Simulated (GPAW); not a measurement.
A computed C K-edge spectrum of one site in a crystal of C, Hf and Si, with its zero at a photon energy of about 282.9 eV (raw 289.6 eV, less 6.7 eV of added terms; uncertain by a few eV). Method: GPAW, PBE, excited-electron core hole (neutral cell) in a small cell, dipole transitions, broadening that rises with energy, without spin-orbit coupling.

Energy from the lowest empty level; intensity scaled to a mean of 1 over the first 20 eV:

```tsv
E (eV)	intensity
-2.0	0.00
-1.5	0.00
-1.0	0.01
-0.5	0.21
0.0	0.93
0.5	1.37
1.0	1.59
1.5	1.87
2.0	1.70
2.5	1.46
3.0	1.53
3.5	1.63
4.0	1.62
4.5	1.54
5.0	1.53
5.5	1.39
6.0	1.20
6.5	1.09
7.0	1.06
7.5	1.08
8.0	1.01
8.5	0.92
9.0	0.85
9.5	0.78
10.0	0.69
10.5	0.62
11.0	0.60
11.5	0.62
12.0	0.66
12.5	0.70
13.0	0.71
13.5	0.72
14.0	0.73
14.5	0.75
15.0	0.77
15.5	0.77
16.0	0.76
16.5	0.73
17.0	0.70
17.5	0.68
18.0	0.67
18.5	0.67
19.0	0.66
19.5	0.65
20.0	0.63
20.5	0.61
21.0	0.59
21.5	0.58
22.0	0.57
22.5	0.57
23.0	0.58
23.5	0.58
24.0	0.59
24.5	0.59
25.0	0.59
25.5	0.59
26.0	0.59
26.5	0.58
```

**Question.** Which coordination does this site have?

A K edge sees empty p states; the first features are C p mixed into the empty d states of the Hf neighbours, and the broad ones above probably into the cations' higher empty bands. It is atom 9 of C on a Si site in HfSi2, with 2 Si at 2.07 Å and 1 Hf at 2.38 Å (distorted pyramidal; the defect atom itself). Its main maxima below 24 eV lie at 1.6 eV (1.87), 3.7 eV (1.65) and 15.4 eV (0.77). A near-edge spectrum doesn't fix the structure by itself; it is matched against candidates. In so small a cell the defects form an ordered array, and no site is far from one. The mesh is coarse (0.33 Å⁻¹ between points), so small maxima may be mesh ripples. Lifetime broadening is put in by hand, and intensities beyond about 20 eV depend on it and on the partial waves; weight that the partial waves miss at high energy is lost.

What the underlying runs cost (GPAW, PBE, Hf8Si15C, 24 atoms, cutoff 400 eV), all on 4 MPI ranks of Arm Neoverse N1, shared host:

| run | k-mesh | spectrum's k-mesh | empty bands | core hole | wall time |
| --- | --- | --- | --- | --- | --- |
| SCF | 2×2×2 | – | – | – | 1.7 min |
| core-level spectrum | 3×2×3 | 3×3×3 | 222 | XCH | 8.8 min |

[Banner, clock and machine lines of the logs are left out without a mark of their own.]

[Logs are printed without paths, hosts, clocks, repeated set-up lines and the standing remarks that a program may print on its own settings, such as how far it seeks lower states.]

[Hosts, paths, dates, database ids (printed as entryN), source tags and the programs' standing remarks are cut or masked in the printed files.]

[Lists of maxima count a maximum above −3 eV only where it reaches 4 % of the highest in the window and stands out from its surroundings by 2 % of it (1.5 % where it reaches 55 %); shoulders and weaker maxima are passed over, and of the rest the first, up to two pre-edge ones and the few strongest are named.]
